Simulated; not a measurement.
# LaZn (Pm-3m): following an unstable mode

Which phase does LaZn (Pm-3m) fall into along its unstable mode, and how much energy does it gain?

Program: an electronic-structure code. Level of theory: DFT PBEsol, scalar-relativistic, plane waves, PAW; PAW set soft_1. Results are calculated unless marked as measured.

## (1) The starting structure

The structure is cubic, space group Pm-3m (No. 221). The conventional cell has a = 3.688 Å, b = 3.688 Å, c = 3.688 Å, α = 90.00°, β = 90.00°, γ = 90.00°. Nearest to La lie 8 Zn at 3.19 Å. Nearest to Zn lie 8 La at 3.19 Å. Farther neighbours are not listed.

## (2) Phonons on a q mesh

The cell comes from relaxations at this level that are not shown. Stability and thermal properties need the whole zone. Linear response on a 4×4×4 q mesh gives force constants as far as a supercell of that size would.

The input, input.yaml:

```yaml
crystal:
  lattice:
    - [3.6880917547, 0.0, 0.0]
    - [0.0, 3.6880917547, 0.0]
    - [0.0, 0.0, 3.6880917547]
  atoms:
    - { symbol: La, position: [0.5, 0.5, 0.5] }
    - { symbol: Zn, position: [0.0, 0.0, 0.0] }
kpoints:
  mp_grid: { grid: [12, 12, 12] }
hamiltonian:
  xc: pbesol
  pseudopotentials: { kind: paw, paw: { folder: soft_1 }, xc_functional: pbe }
scf:
  occupations: { method: methfessel_paxton, width: 0.2 }
output:
  eigenvalues: true
phonons:
  method: dfpt
  qmesh: [4, 4, 4]
  temperatures: { t_max: 1000, t_step: 50 }
  qpath:
    path:
      - [[0.0, 0.0, 0.0], [0.0, 0.5, 0.0], [0.5, 0.5, 0.0], [0.0, 0.0, 0.0], [0.5, 0.5, 0.5], [0.0, 0.5, 0.0]]
      - [[0.5, 0.5, 0.5], [0.5, 0.5, 0.0]]
    npoints: 10
```

On the command line:

```bash
dft run input.yaml --threads 4 --pin off --max-ram 10240MiB --backend cpu --events-out ev --progress --plain --runs-dir out
```

Numbers of over 12 decimals in the logs are rounded to 6 here.

The log of the run:

```text
Engine: dft, aarch64-unknown-linux-gnu
Pseudopotentials: kind: paw
Pseudopotential: La, paw, valence charge 11, recommended cutoff 420 eV (normal), soft_1/La.paw
Pseudopotential: Zn, paw, valence charge 12, recommended cutoff 420 eV (normal), soft_1/Zn.paw
Functional definition: PBEsol
  exchange = pbesol_x
  correlation = pbesol_c
Crystal: 2 atoms, lattice volume = 50.166 Å³
Basis set: ecut = 420 eV, 949 PW (Γ), exchange–correlation on 50×50×50 points (8 copies of the dense FFT grid, shifted against one another)
Bands: 16, of which v1, the nominal top of the filled ones, is band 12 counted from 1 (11 counted from 0)
Symmetry: 48 space group operations
k-points: 84 of 1728
Non-local potential: La, projectors of the file, l = 0: 3, l = 1: 2, l = 2: 2, l = 3: 3
Non-local potential: Zn, projectors of the file, l = 0: 2, l = 1: 2, l = 2: 3, l = 3: 1
PAW form: soft (Blöchl's): semilocal exchange-correlation on the pseudo side does not see the compensation charge
PAW frozen core: La, regenerated for the run's functional, and the local potential with it (the file was generated under x = pbe(κ = 0.804, μ = 0.219515), c = pbe(β = 0.066725))
PAW frozen core: Zn, regenerated for the run's functional, and the local potential with it (the file was generated under x = pbe(κ = 0.804, μ = 0.219515), c = pbe(β = 0.066725))
PAW one-centre angular grid: La, 590 points (default); XC on 64 Gauss nodes
PAW one-centre angular grid: Zn, 590 points (default); XC on 64 Gauss nodes
Initial density: superposition of atomic densities (chi_scale 0.1, normalization cell, long waves kept (reshape's long-wave potential 0.00 eV rms))
Initial wavefunctions: pseudopotential atomic-orbital guess
Functional: x = pbesol(κ = 0.804, μ = 0.123457), c = pbesol(β = 0.046)
SCF iter   1: F=—  HF=-9444.244704 eV  |F-HF|=—  |Δ(HF+E_count)|=         —  Δρ=1.17e-1  dr2=5.95e0  ethr=3.10e-3  ⟨swp⟩=4.7  Hψ=6545  notcnv=0
preconditioner: auto → none  [metal: Δε(μ)=0.046 eV  Ē_g=8.198 eV  σ=0.200 eV  W_gap=0.19  n_scr=6 (ndim 8)  ℏωp=24.0 eV  f_vac=0.000  D(μ)=2.09/eV (n_scr^D=18)  sad-step TF]
SCF iter   2: F=—  HF=-9443.277516 eV  |F-HF|=—  |Δ(HF+E_count)|=   9.67e-1  S|Δr|=    0.00e0  Δρ=3.62e-2  dr2=1.03e0  ethr=3.10e-3  ⟨swp⟩=2.2  Hψ=2995  notcnv=0
SCF iter   3: F=—  HF=-9442.947683 eV  |F-HF|=—  |Δ(HF+E_count)|=   3.30e-1  S|Δr|=    0.00e0  Δρ=1.16e-2  dr2=6.09e-2  ethr=3.10e-3  ⟨swp⟩=2.9  Hψ=3083  notcnv=0
SCF iter   4: F=—  HF=-9442.934412 eV  |F-HF|=—  |Δ(HF+E_count)|=   1.33e-2  S|Δr|=    0.00e0  Δρ=2.56e-3  dr2=2.29e-3  ethr=2.65e-4  ⟨swp⟩=2.0  Hψ=3025  notcnv=0
SCF iter   5: F=—  HF=-9442.936604 eV  |F-HF|=—  |Δ(HF+E_count)|=   2.19e-3  S|Δr|=    0.00e0  Δρ=2.50e-3  dr2=1.64e-3  ethr=9.98e-6  ⟨swp⟩=2.0  Hψ=2529  notcnv=0
SCF iter   6: F=—  HF=-9442.936954 eV  |F-HF|=—  |Δ(HF+E_count)|=   3.50e-4  S|Δr|=    0.00e0  Δρ=1.50e-3  dr2=7.07e-4  ethr=7.12e-6  ⟨swp⟩=1.4  Hψ=1416  notcnv=0
SCF iter   7: F=—  HF=-9442.936831 eV  |F-HF|=—  |Δ(HF+E_count)|=   1.23e-4  S|Δr|=    0.00e0  Δρ=5.32e-4  dr2=9.40e-5  ethr=3.07e-6  ⟨swp⟩=2.5  Hψ=1922  notcnv=0
SCF iter   8: F=—  HF=-9442.936808 eV  |F-HF|=—  |Δ(HF+E_count)|=   2.29e-5  S|Δr|=    0.00e0  Δρ=7.25e-6  dr2=2.05e-8  ethr=4.09e-7  ⟨swp⟩=2.0  Hψ=1954  notcnv=0
SCF iter   9: F=—  HF=-9442.936809 eV  |F-HF|=—  |Δ(HF+E_count)|=   8.49e-7  S|Δr|=    0.00e0  Δρ=3.12e-6  dr2=2.04e-9  ethr=8.91e-11  ⟨swp⟩=2.5  Hψ=2418  notcnv=0
SCF iter  10: F=—  HF=-9442.936809 eV  |F-HF|=—  |Δ(HF+E_count)|=  1.11e-10  S|Δr|=    0.00e0  Δρ=4.01e-7  dr2=2.52e-11  ethr=8.86e-12  ⟨swp⟩=2.0  Hψ=1768  notcnv=0
SCF iter  11: F=-9442.936809 eV  HF=-9442.936809 eV  |F-HF|=5.46e-12  |Δ(HF+E_count)|=  7.28e-12  S|Δr|=    0.00e0  Δρ=3.91e-8  dr2=2.34e-13  ethr=1.00e-12  ⟨swp⟩=6.4  Hψ=7033  notcnv=0
SCF 1 converged in 11 iterations: F = -9442.936809 eV  dr2 = 2.34e-13
  greatest PAW one-centre occupation: 0.983 electrons in one spin orbital (limit 2), on the Zn atom at site 1 (counted from 0), in its partial waves of l = 2
phonons: the bands overlap, so this run is a metal and interpolates without the dipole-dipole term. If the crystal is really an insulator or semiconductor, its LO-TO splitting is missing
NSCF: frozen V_eff on 84 k-points
NSCF: frozen V_eff on 196 k-points
DFPT response loops at q = (0, 0, 0) (fractional): preconditioner auto → Kerker (q_TF=auto, 2.396 Å⁻¹) (partly filled bands, converged f_vac=0.000); β = 1.00, the filter's whole step (`scf.mixing.beta` (0.50) is not read by the response loops under this deck's `scf.mixing.preconditioner`; to damp them name `kerker` or `kerker_dos`, under which they read `scf.mixing.beta`, and type it under 1.00, their step now; both keys bind the ground state too); Broyden in place of MSR1
NSCF: frozen V_eff on 1176 k-points
DFPT response loops at q = (0, 0, 0.25) (fractional): mixed as the last ones told, above
NSCF: frozen V_eff on 686 k-points
DFPT response loops at q = (0, 0, -0.5) (fractional): mixed as the last ones told, above
NSCF: frozen V_eff on 2016 k-points
DFPT response loops at q = (0, 0.25, 0.25) (fractional): mixed as the last ones told, above
NSCF: frozen V_eff on 1176 k-points
DFPT response loops at q = (0, 0.25, -0.5) (fractional): mixed as the last ones told, above
NSCF: frozen V_eff on 686 k-points
DFPT response loops at q = (0, -0.5, -0.5) (fractional): mixed as the last ones told, above
NSCF: frozen V_eff on 1872 k-points
DFPT response loops at q = (0.25, 0.25, 0.25) (fractional): mixed as the last ones told, above
NSCF: frozen V_eff on 2016 k-points
DFPT response loops at q = (0.25, 0.25, -0.5) (fractional): mixed as the last ones told, above
NSCF: frozen V_eff on 1176 k-points
DFPT response loops at q = (0.25, -0.5, -0.5) (fractional): mixed as the last ones told, above
NSCF: frozen V_eff on 392 k-points
DFPT response loops at q = (-0.5, -0.5, -0.5) (fractional): mixed as the last ones told, above
SCF converged after 11 iterations
Stability not checked: this state was not tested for a lower state beside it, because cold or Methfessel-Paxton smearing, or corrected tetrahedra, fill the levels in a way that the test cannot read (fill_not_monotonic; see scf.lower_state_search)
Free energy (F): -9442.936809 eV
Harris-Foulkes:  -9442.936809 eV  (|F-HF|=5.46e-12)
Internal energy: -9442.940857 eV  (E = F + TS)
E sigma→0 (E₀):  -9442.937821 eV
Entropy (-TS):   0.004048 eV (2.024 meV/atom)
Fermi energy:    11.215859 eV
--- Per-component energies (eV) ---
  E_band       = 14.431294
  E_kinetic    = 334.527757
  E_local      = -2254.150881  (includes V_loc(G=0)·N_el)
  E_nonlocal   = 905.590165
  E_hartree    = 857.089624
  E_xc         = -220.093595
  E_vxc        = -196.652443  (∫ρ·V_xc dr)
  E_paw        = -7185.758326  (= ΣΔE_a)
  E_vpaw       = -489.062270  (= ΣTr[D̂ρ^β])
  E_aug_tail   = -0.000259  (compensation charges beyond the density's cutoff)
  E_ewald      = -1881.111734
  E_core_change = 0.966392  (= ΣΔE_core)
  E_smearing   = 0.004048  (= −TS)
  E_closure    = -0.000000  (closes the sum)
  Σ components = -9442.936809   (vs F -9442.936809, Δ=0.00e0)
--- Band table (eV; the first three rows and the last of 84) ---
  k-point 0: bands = [... 8 lower, 4.2985, 5.0435, 10.7666, 10.7666, 13.0162, 13.0162, 13.0162, 13.1649]
  k-point 1: bands = [... 8 lower, 4.2993, 5.1657, 10.7934, 10.8391, 12.9454, 13.0049, 13.0049, 13.1504]
  k-point 2: bands = [... 8 lower, 4.3017, 5.5099, 10.8702, 10.9457, 12.7758, 12.9594, 12.9594, 13.1074]
  k-point 83: bands = [... 8 lower, 4.4278, 8.9708, 8.9708, 8.9708, 9.6211, 13.2033, 13.2033, 13.2033]
--- Phonons (Γ-DFPT): 2 representative perturbations + reference (Σ response iterations 6) ---
  ASR residual: 9.731e-5 → 0.000e0 eV/Å²; symmetrization residual: 6.749e-6 eV/Å²
  ASR residual per site (eV/Å²): 2.33e-5 9.73e-5
  Γ frequencies (cm⁻¹): 0.00 0.00 0.00 120.94 120.94 120.94
--- Phonons (arbitrary-q DFPT): 10 irreducible q on the 4×4×4 mesh ---
  q = [0.0000, 0.0000, 0.0000] (star 1, of the zone-centre solve; hermiticity 5.64e-6, symmetrization 2.37e-12): -0.00 -0.00 0.00 120.94 120.94 120.94
  q = [0.0000, 0.0000, 0.2500] (star 6, 4 solved perturbations in 1848 linear systems a pass and spin channel, the states on 588 of 1728 k-point pairs; hermiticity 2.12e-6, symmetrization 3.35e-13): 52.00 52.00 64.65 119.55 119.55 122.51
  q = [0.0000, 0.0000, -0.5000] (star 3, 4 solved perturbations in 1078 linear systems a pass and spin channel, the states on 343 of 1728 k-point pairs; hermiticity 1.60e-13, symmetrization 4.55e-13): 82.59 82.59 89.90 108.28 108.28 108.73
  q = [0.0000, 0.2500, 0.2500] (star 12, 4 solved perturbations in 3108 linear systems a pass and spin channel, the states on 1008 of 1728 k-point pairs; hermiticity 1.55e-6, symmetrization 6.81e-13): 34.09 58.47 94.87 105.01 114.65 123.45
  q = [0.0000, 0.2500, -0.5000] (star 12, 6 solved perturbations on 588 of 1728 k-point pairs; hermiticity 2.36e-6, symmetrization 1.62e-13): 50.80 66.00 71.90 108.30 121.05 123.04
  q = [0.0000, -0.5000, -0.5000] (star 3, 4 solved perturbations in 1078 linear systems a pass and spin channel, the states on 343 of 1728 k-point pairs; hermiticity 2.45e-6, symmetrization 5.72e-13): -12.65 -12.65 64.04 106.19 133.63 133.63
  q = [0.2500, 0.2500, 0.2500] (star 8, 2 solved perturbations on 936 of 1728 k-point pairs; hermiticity 1.42e-6, symmetrization 1.08e-12): 63.85 63.85 71.89 114.77 120.37 120.37
  q = [0.2500, 0.2500, -0.5000] (star 12, 4 solved perturbations in 3108 linear systems a pass and spin channel, the states on 1008 of 1728 k-point pairs; hermiticity 1.72e-6, symmetrization 3.49e-13): 44.21 70.77 98.99 100.78 120.74 129.10
  q = [0.2500, -0.5000, -0.5000] (star 6, 4 solved perturbations in 1848 linear systems a pass and spin channel, the states on 588 of 1728 k-point pairs; hermiticity 1.49e-6, symmetrization 8.66e-13): 56.95 56.95 89.59 107.87 135.35 135.35
  q = [-0.5000, -0.5000, -0.5000] (star 1, 2 solved perturbations on 196 of 1728 k-point pairs; hermiticity 2.46e-13, symmetrization 4.88e-13): 102.53 102.53 102.53 120.21 120.21 120.21
  sum rule: each row above includes the acoustic sum rule's correction from the zone centre's row sums; it moved no ω² by more than (0.64 cm⁻¹)²
  mesh force constants: q→R imaginary residual 2.87e-18; ASR residual 9.731e-5 → 0.000e0 eV/Å²; symmetrization residual 4.441e-15 eV/Å²
  interpolated dispersion: 62 rows × 6 modes
  density of states and harmonic sums: on the 20×20×20 q-mesh, interpolated from the force constants of a 4×4×4 supercell (no non-analytic term)
  largest difference from the sums on the solved wave vectors: F 4.29e-2 eV, S 5.45e-5 and C_V 1.17e-5 eV/K
  zero-point energy: 0.033857 eV/cell   skipped modes (ω ≤ 0): 9, of them read as no rigid motion or as one in doubt: 6 (5.250e-3 modes/cell left out, lowest -12.65 cm⁻¹)   left out of the sums: 9.37e-4 of the cell's modes: C_V's classical limit lies that fraction below 3 k_B per atom; for a crystal, a wire or a layer, F and S can be off by more, and a phonons.interpolated_qmesh denser along its periods is the remedy for the sampling
```

The job ended after 7.9 min (4 threads of Arm Neoverse V1, shared host; peak memory 2.5 GiB; 31 min of CPU time).

Numbers from this step:

```
volume per atom                                         : 25.08 Å³
gap on the k-mesh                                       : 0 eV
sum-rule residual before enforcement                    : 9.73e-5 eV/Å²
lowest frequency on the path                            : -12.65 cm⁻¹
point group                                             : m-3m
highest frequency on the path or at a solved wavevector : 135.7 cm⁻¹
highest optical mode at the zone centre (no LO-TO term) : 120.9 cm⁻¹
lowest optical zone-centre mode                         : 120.9 cm⁻¹
lowest mode on the q mesh (acoustic modes at Γ apart)   : -12.65 cm⁻¹
```

Frequencies (cm⁻¹) solved at each irreducible wavevector; negative means imaginary. Frequencies by wavevector, by row:

| q in reciprocal lattice units | star | mode 1 | mode 2 | mode 3 | mode 4 | mode 5 | mode 6 |
| --- | --- | --- | --- | --- | --- | --- | --- |
| 0 0 0 | 1 | 0 | 0 | 0 | 120.9 | 120.9 | 120.9 |
| 0 0 0.25 | 6 | 52 | 52 | 64.7 | 119.5 | 119.5 | 122.5 |
| 0 0 -0.5 | 3 | 82.6 | 82.6 | 89.9 | 108.3 | 108.3 | 108.7 |
| 0 0.25 0.25 | 12 | 34.1 | 58.5 | 94.9 | 105 | 114.7 | 123.5 |
| 0 0.25 -0.5 | 12 | 50.8 | 66 | 71.9 | 108.3 | 121 | 123 |
| 0 -0.5 -0.5 | 3 | -12.7 | -12.7 | 64 | 106.2 | 133.6 | 133.6 |
| 0.25 0.25 0.25 | 8 | 63.9 | 63.9 | 71.9 | 114.8 | 120.4 | 120.4 |
| 0.25 0.25 -0.5 | 12 | 44.2 | 70.8 | 99 | 100.8 | 120.7 | 129.1 |
| 0.25 -0.5 -0.5 | 6 | 57 | 57 | 89.6 | 107.9 | 135.3 | 135.3 |
| -0.5 -0.5 -0.5 | 1 | 102.5 | 102.5 | 102.5 | 120.2 | 120.2 | 120.2 |

Interpolated from a 4×4×4 q mesh. Phonon branches along the path, in cm⁻¹:

| point | branch 1 | branch 2 | branch 3 | branch 4 | branch 5 | branch 6 |
| --- | --- | --- | --- | --- | --- | --- |
| Γ | 0 | 0 | 0 | 121 | 121 | 121 |
| halfway | 52 | 52 | 65 | 120 | 120 | 122 |
| X | 83 | 83 | 90 | 108 | 108 | 109 |
| halfway | 51 | 66 | 72 | 108 | 121 | 123 |
| M | -13 | -13 | 64 | 106 | 134 | 134 |
| halfway | 34 | 58 | 95 | 105 | 115 | 123 |
| Γ | 0 | 0 | 0 | 121 | 121 | 121 |
| halfway | 64 | 64 | 72 | 115 | 120 | 120 |
| R | 102 | 102 | 102 | 120 | 120 | 120 |
| halfway | 44 | 71 | 99 | 101 | 121 | 129 |
| X | 83 | 83 | 90 | 108 | 108 | 109 |
| jump to R | 102 | 102 | 102 | 120 | 120 | 120 |
| halfway | 57 | 57 | 90 | 108 | 135 | 135 |
| M | -13 | -13 | 64 | 106 | 134 | 134 |

The phonon branches as a text plot (rows in cm⁻¹):

```
    133 |            *****                  *    ***       ******
    126 |           **   *****             * *  ******
    120 |******    *      *   *******************   * *   *
    114 |     *   **       ****      ** *        *   ***
    108 |      ************  *         *          *    *** ******
    102 |                                    **********   * *
     96 |                    *                  *    *    *
     89 |      ***                          **        * **   *
     83 |      ****        ** *        *   *     *    ****
     77 |     *   **                 **           *  *  *  *
     71 |    **   * *                   *** *      **  *    * **
     65 |   *        ********  *        *         *             *
     58 |    *     *         *      *    ***          *      *
     52 |   *       *         *        *           *
     46 |  *             *      *                   **
     40 |           **         *     **
     34 |  *               ****                               *
     27 | *          **   *    **  **
     21 | *             *       **                             *
     15 |*            *  *       * *
      9 |*
      3 |                         *
     -3 |               *                                       *
    -10 |              *
         Γ      X      M          Γ            R        X|R     M
```

Symmetry leaves 10 wavevectors to solve. The lowest mode among them, the acoustic zeros apart, lies at q = (0, -0.5, -0.5) and is imaginary, 12.7i cm⁻¹, so the energy falls along it.

## (3) The mode frozen in, largest atomic shift 0 Å

The mode followed lies at q = (0, -0.5, -0.5) with frequency 12.7i cm⁻¹ and is 2-fold degenerate, the softest among the wavevectors solved. At small amplitude the distorted cell has space group no. 65 by a symmetry search on the positions. The undistorted cell that holds it gives the zero of energy on the same k mesh.

System of this step: LaZn. The structure is cubic, space group Pm-3m (No. 221). Conventional cell: a = 3.688 Å, b = 3.688 Å, c = 3.688 Å, α = 90.00°, β = 90.00°, γ = 90.00°. Nearest to La lie 8 Zn at 3.19 Å. Nearest to Zn lie 8 La at 3.19 Å. Farther neighbours are not listed.

input.yaml, the sections that differ from step 2:

```yaml
crystal:
  lattice:
    - [-3.6880917547, 0.0, 0.0]
    - [0.0, -3.6880917547, -3.6880917547]
    - [0.0, -3.6880917547, 3.6880917547]
  atoms:
    - { symbol: La, position: [0.5, 0.0, 0.5] }
    - { symbol: La, position: [0.5, 0.5, 0.0] }
    - { symbol: Zn, position: [1.0, 0.0, 0.0] }
    - { symbol: Zn, position: [1.0, 0.5, 0.5] }
kpoints:
  mp_grid: { grid: [12, 8, 8] }
output:
  forces: true
  stress: true
  eigenvalues: true
# hamiltonian, scf: as in step 2
# phonons: removed
```

The log of the run:

```text
[...]
Crystal: 4 atoms, lattice volume = 100.331 Å³
Basis set: ecut = 420 eV, 1941 PW (Γ), exchange–correlation on 50×72×72 points (8 copies of the dense FFT grid, shifted against one another)
Bands: 28, of which v1, the nominal top of the filled ones, is band 23 counted from 1 (22 counted from 0)
Symmetry: 32 space group operations
[...]
k-points: 105 of 768
[...]
k-point 0: bands = [... 19 lower, 6.8728, 10.7644, 10.7648, 11.5894, 11.7696, 11.7696, 12.9778, 13.0182, ... 1 higher]
  k-point 1: bands = [... 19 lower, 6.9420, 10.8076, 10.8391, 11.0242, 11.7875, 12.1982, 12.9212, 12.9567, ... 1 higher]
  k-point 2: bands = [... 19 lower, 7.0864, 10.4176, 10.9007, 11.0480, 11.8208, 12.4785, 12.5713, 12.9011, ... 1 higher]
  k-point 104: bands = [... 19 lower, 6.8720, 11.5911, 11.5911, 11.7698, 11.7698, 11.7721, 11.7721, 12.9776, ... 1 higher]
[key lines of the parts left out:]
SCF converged after 10 iterations
Free energy (F): -18885.869785 eV
Fermi energy:    11.200221 eV
P = ⅓ Tr σ = 0.0478 GPa (0.478 kbar)
```

Wall time 7.3 s (4 threads); peak memory 0.56 GiB; 28 s of CPU time.

Numbers from this step:

* pressure: 0.04778 GPa
* energy from the undistorted cell: 0 meV/atom

The run ends at a pressure of 0.05 GPa.

## (4) The mode frozen in, largest atomic shift 0.14 Å

The atoms are moved along the unstable eigenvector, the largest shift by 0.14 Å, with the cell fixed.

input.yaml, the sections that differ from step 3:

```yaml
crystal:
  lattice:
    - [-3.6880917547, 0.0, 0.0]
    - [0.0, -3.6880917547, -3.6880917547]
    - [0.0, -3.6880917547, 3.6880917547]
  atoms:
    - { symbol: La, position: [0.5, 0.0119308039, 0.5119308039] }
    - { symbol: La, position: [0.5, 0.4880691961, -0.0119308039] }
    - { symbol: Zn, position: [1.0, -0.018980005, 0.018980005] }
    - { symbol: Zn, position: [1.0, 0.518980005, 0.481019995] }
# kpoints, hamiltonian, scf, output: as in step 3
```

The log of the run:

```text
[...]
Crystal: 4 atoms, lattice volume = 100.331 Å³
Basis set: ecut = 420 eV, 1941 PW (Γ), exchange–correlation on 50×72×72 points (8 copies of the dense FFT grid, shifted against one another)
Bands: 28, of which v1, the nominal top of the filled ones, is band 23 counted from 1 (22 counted from 0)
Symmetry: 8 space group operations
[...]
k-points: 147 of 768
[...]
k-point 0: bands = [... 19 lower, 6.9038, 10.6664, 10.7505, 11.5751, 11.7767, 11.8492, 12.9745, 13.0117, ... 1 higher]
  k-point 1: bands = [... 19 lower, 6.9712, 10.6935, 10.7979, 11.0954, 11.8329, 12.1957, 12.9227, 12.9521, ... 1 higher]
  k-point 2: bands = [... 19 lower, 7.1097, 10.3780, 10.8978, 11.0241, 11.8727, 12.3975, 12.6270, 12.8937, ... 1 higher]
  k-point 146: bands = [... 19 lower, 6.9011, 11.2144, 11.6025, 11.7326, 11.7545, 11.7912, 12.1200, 12.9775, ... 1 higher]
[key lines of the parts left out:]
SCF converged after 10 iterations
Free energy (F): -18885.870835 eV
Fermi energy:    11.196196 eV
P = ⅓ Tr σ = -0.1713 GPa (-1.713 kbar)
```

Elapsed: 9.8 s, on 4 threads; peak memory 0.63 GiB; 38 s of CPU time.

This step gave:

* pressure: -0.1713 GPa
* energy from the undistorted cell: -0.125 meV/atom

The energy, extrapolated to zero smearing, is -0.12 meV/atom against the undistorted cell.

The run ends at a pressure of -0.17 GPa, with forces up to 0.012 eV/Å.

[end of part 1 of 2]

[Logs are printed without paths, hosts, clocks, repeated set-up lines and the standing remarks that a program may print on its own settings, such as how far it seeks lower states.]

[Hosts, paths, dates, database ids (printed as entryN), source tags and the programs' standing remarks are cut or masked in the printed files.]
